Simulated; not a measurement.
**KNi2S2 (I4/mmm): phonons up a ladder of methods**

Which level is worth its cost for the vibrations of KNi2S2 (I4/mmm)?

Program: an electronic-structure code. Level of theory: DFT PBEsol, scalar-relativistic, plane waves, PAW; PAW set soft_1, in the first sound run; inputs show where later runs differ. Results are calculated unless marked as measured.

### Step 1. The starting structure

It takes space group I4/mmm (No. 139, tetragonal). Conventional cell: a = 3.791 Å, b = 3.791 Å, c = 12.829 Å, α = 90.00°, β = 90.00°, γ = 90.00°. K has 8 S at 3.23 Å nearest. Nearest to Ni lie 4 S at 2.36 Å. S has 4 Ni at 2.36 Å and 4 K at 3.23 Å nearest. Farther neighbours and most contacts between anions are not listed.

### Step 2. Rough relaxation

The start is far from rest, so a relaxation with loose tolerances brings it close first.

The input, input.yaml:

```yaml
crystal:
  lattice:
    - [-1.8955, 1.8955, 6.4145]
    - [1.8955, -1.8955, 6.4145]
    - [1.8955, 1.8955, -6.4145]
  atoms:
    - { symbol: K, position: [0.0, 0.0, 0.0] }
    - { symbol: Ni, position: [0.75, 0.25, 0.5], spin: 1.03 }
    - { symbol: Ni, position: [0.25, 0.75, 0.5], spin: 1.03 }
    - { symbol: S, position: [0.36, 0.36, 0.0], spin: 0.2 }
    - { symbol: S, position: [0.64, 0.64, 0.0], spin: 0.2 }
kpoints:
  mp_grid: { grid: [8, 8, 8] }
hamiltonian:
  xc: pbesol
  pseudopotentials: { kind: paw, paw: { folder: soft_1 }, xc_functional: pbe }
scf:
  occupations: { method: gaussian, width: 0.1 }
output:
  forces: true
  stress: true
  eigenvalues: true
  populations: true
magnetization:
  spin_polarized: true
relax:
  adjacent_minimum: "off"
  f_tol: 0.05
  max_steps: 80
  cell: { stress_tol: 0.5 }
```

Run with:

```
> dft run input.yaml --threads 16 --pin off --max-ram 61440MiB --backend cuda --events-out ev --progress --plain --runs-dir out --max-vram 78GiB
```

Numbers of over 12 decimals in the logs are rounded to 6 here.

The program printed:

```text
The last accepted step is kept in <dir> (removed where the run ends without a failure and the disk answers)
[...]
- { symbol: S, position: [0.347887, 0.347887, 0] }
    - { symbol: S, position: [0.652113, 0.652113, 0] }
--- Löwdin populations: 5 sites ---
  site symbol       q [e]    m [muB]
     0      K      8.2986    -0.0000
     1     Ni     17.4834    -0.0000
     2     Ni     17.4834    -0.0000
     3      S      6.5007    -0.0000
     4      S      6.5007    -0.0000
  spilling = 0.012861 (of n_electrons = 57.000000)
[key lines of the parts left out:]
SCF converged after 9 iterations
Magnetization: -0.0000 μB (28.5000 up, 28.5000 down)
Free energy (F): -14899.100921 eV
Fermi energy:    9.994181 eV
P = ⅓ Tr σ = 0.1650 GPa (1.650 kbar)
```

Wall time 8.5 s (1 × NVIDIA GB200 with 16 threads of Arm Neoverse V2, shared host); peak memory 1.1 GiB.

The steps of the relaxation:

```tsv
step	energy less that of the first step (eV)	largest force component (eV/Å)	pressure (GPa)	volume (Å³)
1	0.0000	1.5408	-7.35	92.19
2	-0.2514	0.8742	-4.57	90.15
3	-0.3771	0.1102	0.46	86.06
4	-0.4053	0.0417	0.49	85.79
5	-0.4254	0.0920	-0.17	85.59
6	-0.4261	0.0435	0.16	85.85
7	-0.4244	0.0436	0.16	85.85
```

The log counts 1 steps on a newly chosen plane-wave basis, not all of them marked here; energy and pressure can jump at such steps.

Forces are held to the 16 operations that the run works with; a distortion that breaks them can't arise in this run.

```tsv
conventional cell, symmetrised	before	after	change
a (Å)	3.791	3.737	-1.4 %
b (Å)	3.791	3.737	-1.4 %
c (Å)	12.829	12.295	-4.2 %
volume (Å³/atom)	18.44	17.17	-6.9 %
```

The atoms that moved most (Å, as changes of fractional coordinates times the final cell):

```tsv
atom	dx	dy	dz	length
S4	0.000	0.000	-0.149	0.149
S5	0.000	0.000	0.149	0.149
```

Numbers from this step:

```yaml
pressure: 0.1650 GPa
volume_per_atom: 17.17 Å³
gap_on_the_k_mesh: 0 eV
```

In this step the volume went from 18.44 to 17.17 Å³/atom.

### Step 3. Relaxation

The cell and atoms are relaxed, since residual forces and stress would shift the frequencies.

The input, input.yaml:

```yaml
crystal:
  lattice:
    - [-1.8685471484, 1.8685471484, 6.1472983379]
    - [1.8685471484, -1.8685471484, 6.1472983379]
    - [1.8685471484, 1.8685471484, -6.1472983379]
  atoms:
    - { symbol: K, position: [0.0, 0.0, 0.0] }
    - { symbol: Ni, position: [0.75, 0.25, 0.5] }
    - { symbol: Ni, position: [0.25, 0.75, 0.5] }
    - { symbol: S, position: [0.347886586, 0.347886586, 0.0] }
    - { symbol: S, position: [0.652113414, 0.652113414, 0.0] }
kpoints:
  mp_grid: { grid: [14, 14, 14] }
hamiltonian:
  xc: pbesol
  pseudopotentials: { kind: paw, paw: { folder: soft_1 }, xc_functional: pbe }
scf:
  occupations: { method: gaussian, width: 0.1 }
output:
  forces: true
  stress: true
  eigenvalues: true
relax:
  adjacent_minimum: "off"
  f_tol: 0.005
  max_steps: 80
  cell: { stress_tol: 0.05 }
```

The program printed:

```text
[...]
Crystal: 5 atoms, lattice volume = 85.852 Å³
Basis set: ecut = 420 eV, 1657 PW (Γ), FFT grids on a1+a3, a2+a3, a3, exchange–correlation on 50×50×90 points (8 copies of the dense FFT grid, shifted against one another)
Bands: 35, of which v1, the nominal top of the filled ones, is band 29 counted from 1 (28 counted from 0)
Symmetry: 16 space group operations
[...]
cell:  # Å, volume = 85.8455 Å³
    - [-1.869770, 1.869770, 6.138773]
    - [1.869770, -1.869770, 6.138773]
    - [1.869770, 1.869770, -6.138773]
  atoms:
    - { symbol: K, position: [0, 0, 0] }
    - { symbol: Ni, position: [0.750000, 0.25, 0.500000] }
    - { symbol: Ni, position: [0.25, 0.750000, 0.500000] }
    - { symbol: S, position: [0.348163, 0.348163, 0] }
    - { symbol: S, position: [0.651837, 0.651837, 0] }
[key lines of the parts left out:]
SCF converged after 6 iterations
Free energy (F): -14899.099740 eV
Fermi energy:    9.999150 eV
P = ⅓ Tr σ = 0.0046 GPa (0.046 kbar)
```

It took 5.7 s on 1 × NVIDIA GB200 with 16 threads; peak memory 1.1 GiB.

The steps of the relaxation:

```tsv
step	energy less that of the first step (eV)	largest force component (eV/Å)	pressure (GPa)	volume (Å³)
1	0.0000	0.0405	0.16	85.85
2	-0.0001	0.0187	0.10	85.82
3	-0.0002	0.0004	0.01	85.85
4*	-0.0002	0.0004	0.00	85.85
```

Relaxation steps marked * repeat the geometry before them on a plane-wave basis chosen anew for their cell, so energy and pressure can jump there.

The run keeps the 16 symmetry operations that it works with, so distortions that break them were not tested.

```tsv
conventional cell, symmetrised	before	after	change
a (Å)	3.737	3.740	+0.1 %
b (Å)	3.737	3.740	+0.1 %
c (Å)	12.295	12.278	-0.1 %
volume (Å³/atom)	17.17	17.17	-0.0 %
```

The relaxed structure:

```cif
data_structure
_symmetry_space_group_name_H-M 'P 1'
_symmetry_Int_Tables_number 1
_cell_length_a 6.6841
_cell_length_b 6.6841
_cell_length_c 6.6841
_cell_angle_alpha 147.511
_cell_angle_beta 147.511
_cell_angle_gamma 46.608
_cell_volume 85.85
loop_
_atom_site_label
_atom_site_type_symbol
_atom_site_fract_x
_atom_site_fract_y
_atom_site_fract_z
_atom_site_occupancy
K1 K 0.00000 0.00000 0.00000 1
Ni2 Ni 0.75000 0.25000 0.50000 1
Ni3 Ni 0.25000 0.75000 0.50000 1
S4 S 0.34816 0.34816 0.00000 1
S5 S 0.65184 0.65184 0.00000 1
```

This step gave:

* pressure: 0.004587 GPa

In this step the volume went from 17.17 to 17.17 Å³/atom.

### Step 4. Relaxing to small forces for the phonons

Phonons need a cell at rest on their own settings, so the relaxation is repeated with tight tolerances on forces and stress on the k mesh and occupations of the first response run.

The input, input.yaml:

```yaml
crystal:
  lattice:
    - [-1.8697697216, 1.8697697216, 6.1387726362]
    - [1.8697697216, -1.8697697216, 6.1387726362]
    - [1.8697697216, 1.8697697216, -6.1387726362]
  atoms:
    - { symbol: K, position: [0.0, 0.0, 0.0] }
    - { symbol: Ni, position: [0.75, 0.25, 0.5] }
    - { symbol: Ni, position: [0.25, 0.75, 0.5] }
    - { symbol: S, position: [0.3481627168, 0.3481627168, 0.0] }
    - { symbol: S, position: [0.6518372832, 0.6518372832, 0.0] }
kpoints:
  mp_grid: { grid: [16, 16, 16] }
hamiltonian:
  xc: pbesol
  pseudopotentials: { kind: paw, paw: { folder: soft_1 }, xc_functional: pbe }
scf:
  occupations: { method: methfessel_paxton, width: 0.2 }
output:
  forces: true
  stress: true
  eigenvalues: true
relax:
  adjacent_minimum: "off"
  f_tol: 0.001
  max_steps: 60
  cell: { stress_tol: 0.01 }
```

The program printed:

```text
[...]
Crystal: 5 atoms, lattice volume = 85.846 Å³
Basis set: ecut = 420 eV, 1649 PW (Γ), FFT grids on a1+a3, a2+a3, a3, exchange–correlation on 50×50×90 points (8 copies of the dense FFT grid, shifted against one another)
Bands: 35, of which v1, the nominal top of the filled ones, is band 29 counted from 1 (28 counted from 0)
Symmetry: 16 space group operations
[...]
--- Relaxed structure (3 steps of the walk, 3 accepted, 1 SCFs on fresh bases) ---
[...]
cell:  # Å, volume = 85.8204 Å³
    - [-1.870666, 1.870666, 6.131097]
    - [1.870666, -1.870666, 6.131097]
    - [1.870666, 1.870666, -6.131097]
  atoms:
    - { symbol: K, position: [0, 0, 0] }
    - { symbol: Ni, position: [0.75, 0.25, 0.5] }
    - { symbol: Ni, position: [0.25, 0.75, 0.5] }
    - { symbol: S, position: [0.348084, 0.348084, 0] }
    - { symbol: S, position: [0.651916, 0.651916, 0] }
[key lines of the parts left out:]
SCF converged after 10 iterations
Free energy (F): -14899.085963 eV
Fermi energy:    10.004557 eV
P = ⅓ Tr σ = 0.0022 GPa (0.022 kbar)
```

The job ended after 7.7 s (1 × NVIDIA GB200 with 16 threads; peak memory 1.2 GiB).

Step by step:

```tsv
step	energy less that of the first step (eV)	largest force component (eV/Å)	pressure (GPa)	volume (Å³)
1	0.0000	0.0129	-0.04	85.85
2	0.0000	0.0077	-0.02	85.84
3	0.0000	0.0001	0.00	85.82
4*	0.0000	0.0001	0.00	85.82
```

Relaxation steps marked * repeat the geometry before them on a plane-wave basis chosen anew for their cell, so energy and pressure can jump there.

Forces are held to the 16 operations that the run works with; a distortion that breaks them can't arise in this run.

```tsv
conventional cell, symmetrised	before	after	change
a (Å)	3.740	3.741	+0.0 %
b (Å)	3.740	3.741	+0.0 %
c (Å)	12.278	12.262	-0.1 %
volume (Å³/atom)	17.17	17.16	-0.0 %
```

Final coordinates:

```xyz
5
Lattice="-1.8707 1.8707 6.1311 1.8707 -1.8707 6.1311 1.8707 1.8707 -6.1311" Properties=species:S:1:pos:R:3 pbc="T T T"
K     0.0000    0.0000    0.0000
Ni    0.0000    1.8707    3.0655
Ni    1.8707    0.0000    3.0655
S     0.0000    0.0000    4.2683
S     0.0000    0.0000    7.9939
```

Numbers from this step:

```yaml
pressure: 0.002247 GPa
volume_per_atom: 17.16 Å³
```

The largest force component left is 0.12 meV/Å and the pressure is 0.002 GPa, within the tolerances set. The cell now holds 17.16 Å³/atom.

### Step 5. Phonons at this level, level PBEsol, PAW; PAW set soft 1

Phonons at the base level, against which the other rungs are read.

input.yaml, the sections that differ from step 4:

```yaml
crystal:
  lattice:
    - [-1.8706658599, 1.8706658599, 6.1310969222]
    - [1.8706658599, -1.8706658599, 6.1310969222]
    - [1.8706658599, 1.8706658599, -6.1310969222]
  atoms:
    - { symbol: K, position: [0.0, 0.0, 0.0] }
    - { symbol: Ni, position: [0.75, 0.25, 0.5] }
    - { symbol: Ni, position: [0.25, 0.75, 0.5] }
    - { symbol: S, position: [0.3480838478, 0.3480838478, 0.0] }
    - { symbol: S, position: [0.6519161522, 0.6519161522, 0.0] }
output:
  eigenvalues: true
phonons:
  method: dfpt
# kpoints, hamiltonian, scf: as in step 4
# relax: removed
```

The program printed:

```text
zone centre: on kpoints.mp_grid the ground state, and the responses unless they are solved on pairs of k-points, stand on 621 of the mesh's 4096 k-points, reduced under 4 symmetry operations, with k and −k counted as one. Each operation leaves every solved displacement unchanged or reverses it
[...]
GPU FFT provider: cuFFT
GPU libraries: cuBLAS 13.8.1, cuFFT 12.4.0, cuSOLVER 12.3.2
[...]
Crystal: 5 atoms, lattice volume = 85.820 Å³
Basis set: ecut = 420 eV, 1649 PW (Γ), exchange–correlation on 90×90×90 points (8 copies of the dense FFT grid, shifted against one another)
Bands: 35, of which v1, the nominal top of the filled ones, is band 29 counted from 1 (28 counted from 0)
Symmetry: 16 space group operations
k-points: 621 of 4096 (irreducible under 4 space group operations, time reversal used)
[...]
GPU buffer pool allocated for 91125 grid points (all kernels)
GPU transforms: local potential and band sums: pruned to the plane-wave sphere, on 45×45×45
[...]
SCF iter   1: F=—  HF=-14901.036702 eV  |F-HF|=—  |Δ(HF+E_count)|=         —  Δρ=1.25e-1  dr2=1.21e1  ethr=3.10e-3  ⟨swp⟩=7.3  Hψ=97376  notcnv=0
[...]
SCF iter  15: F=-14899.085963 eV  HF=-14899.085963 eV  |F-HF|=0.00e0  |Δ(HF+E_count)|=  1.27e-11  S|Δr|=    0.00e0  Δρ=3.02e-8  dr2=1.08e-12  ethr=1.00e-12  ⟨swp⟩=14.0  Hψ=124045  notcnv=0
the search or the solves at the SCF's close seem to have found levels that the self-consistency loop had missed (the run counts 2). By its estimate they hold under 1e-12 electrons; where the run keeps them, the occupations were computed again with them
SCF 1 converged in 15 iterations: F = -14899.085963 eV  dr2 = 1.08e-12
[...]
NSCF: frozen V_eff on 349 k-points, pencils in batches of 32, up to order 140
[...]
NSCF: frozen V_eff on 349 k-points
[...]
DFPT response loops at q = (0, 0, 0) (fractional): preconditioner auto → Kerker (q_TF=auto, 2.548 Å⁻¹) (partly filled bands, converged f_vac=0.027); β = 1.00, the filter's whole step (`scf.mixing.beta` (0.50) is not read by the response loops under this deck's `scf.mixing.preconditioner`; to damp them name `kerker` or `kerker_dos`, under which they read `scf.mixing.beta`, and type it under 1.00, their step now; both keys bind the ground state too); Anderson in place of MSR1; while a model of the screening serves, it and β = 1 on shorter waves in the place of filter and β
SCF converged after 15 iterations
[...]
Free energy (F): -14899.085963 eV
[...]
Internal energy: -14899.085032 eV  (E = F + TS)
E sigma→0 (E₀):  -14899.085730 eV
Entropy (-TS):   -0.000932 eV (-0.186 meV/atom)
Fermi energy:    10.004557 eV
[...]
--- Band table (eV; the first three rows and the last of 621) ---
  k-point 0: bands = [... 25 lower, 8.8982, 9.3986, 10.8511, 10.8767, 10.8767, 12.1101, 13.2344, 13.8188, ... 2 higher]
  k-point 1: bands = [... 25 lower, 8.8038, 9.4468, 10.7038, 10.7316, 10.8218, 12.4250, 13.4671, 13.9950, ... 2 higher]
  k-point 2: bands = [... 25 lower, 8.6108, 9.5151, 10.4052, 10.4306, 10.7111, 13.0683, 14.0363, 14.5019, ... 2 higher]
  k-point 620: bands = [... 25 lower, 8.9269, 9.3986, 9.4425, 10.9167, 10.9167, 12.9947, 13.1614, 13.8387, ... 2 higher]
--- Phonons (Γ-DFPT): 6 representative perturbations + reference (Σ response iterations 35) ---
  ASR residual: 1.740e-5 → 0.000e0 eV/Å²; symmetrization residual: 1.591e-10 eV/Å²
  ASR residual per site (eV/Å²): 1.74e-5 8.05e-6 8.05e-6 6.05e-6 6.05e-6
  Γ frequencies (cm⁻¹): 0.00 0.00 0.00 86.15 86.15 111.95 111.95 123.80 140.66 290.37 290.37 295.60 295.89 295.89 315.98
  non-analytic LO–TO correction: not included (Born effective charges unavailable; polar crystals: no LO–TO splitting at Γ)
```

Wall time 19 s (1 × NVIDIA GB200 with 16 threads); peak memory 6.5 GiB.

This step gave:

* sum-rule residual before enforcement: 1.74e-5 eV/Å²
* point group: 4/mmm
* highest optical mode at the zone centre (no LO-TO term): 316.0 cm⁻¹
* lowest optical zone-centre mode: 86.15 cm⁻¹

Patterns of degenerate modes are one choice out of their space. Modes at Γ, with each element's share of the kinetic energy:

```tsv
mode	frequency (cm⁻¹)	symmetry	K %	Ni %	S %
1	0.0	acoustic	18	53	29
2	0.0	acoustic	18	53	29
3	0.0	acoustic	18	53	29
4	86.2	Eg	0	68	32
5	86.2	Eg	0	68	32
6	112.0	Eu	82	15	3
7	112.0	Eu	82	15	3
8	123.8	B1g	0	100	0
9	140.7	A2u	82	13	5
10	290.4	Eg	0	32	68
11	290.4	Eg	0	32	68
12	295.6	A2u	0	34	66
13	295.9	Eu	1	31	68
14	295.9	Eu	1	31	68
15	316.0	A1g	0	0	100
```

Displacements in mode 5 (86.2 cm⁻¹), the largest set to 1:
```
K1   0.00  0.00  0.00
Ni2  0.03  1.00  0.00
Ni3 -0.03 -1.00  0.00
S4  -0.03  0.94  0.00
S5   0.03 -0.94  0.00
```

Displacements in mode 15 (316.0 cm⁻¹), the largest set to 1:
```
K1   0.00  0.00  0.00
Ni2  0.00  0.00  0.00
Ni3  0.00  0.00  0.00
S4   0.00  0.00  1.00
S5   0.00  0.00 -1.00
```

Acoustic zeros apart, the lowest mode solved is real, 86.2 cm⁻¹.

[end of part 1 of 2]

[Logs are printed without paths, hosts, clocks, repeated set-up lines and the standing remarks that a program may print on its own settings, such as how far it seeks lower states.]

[Hosts, paths, dates, database ids (printed as entryN), source tags and the programs' standing remarks are cut or masked in the printed files.]
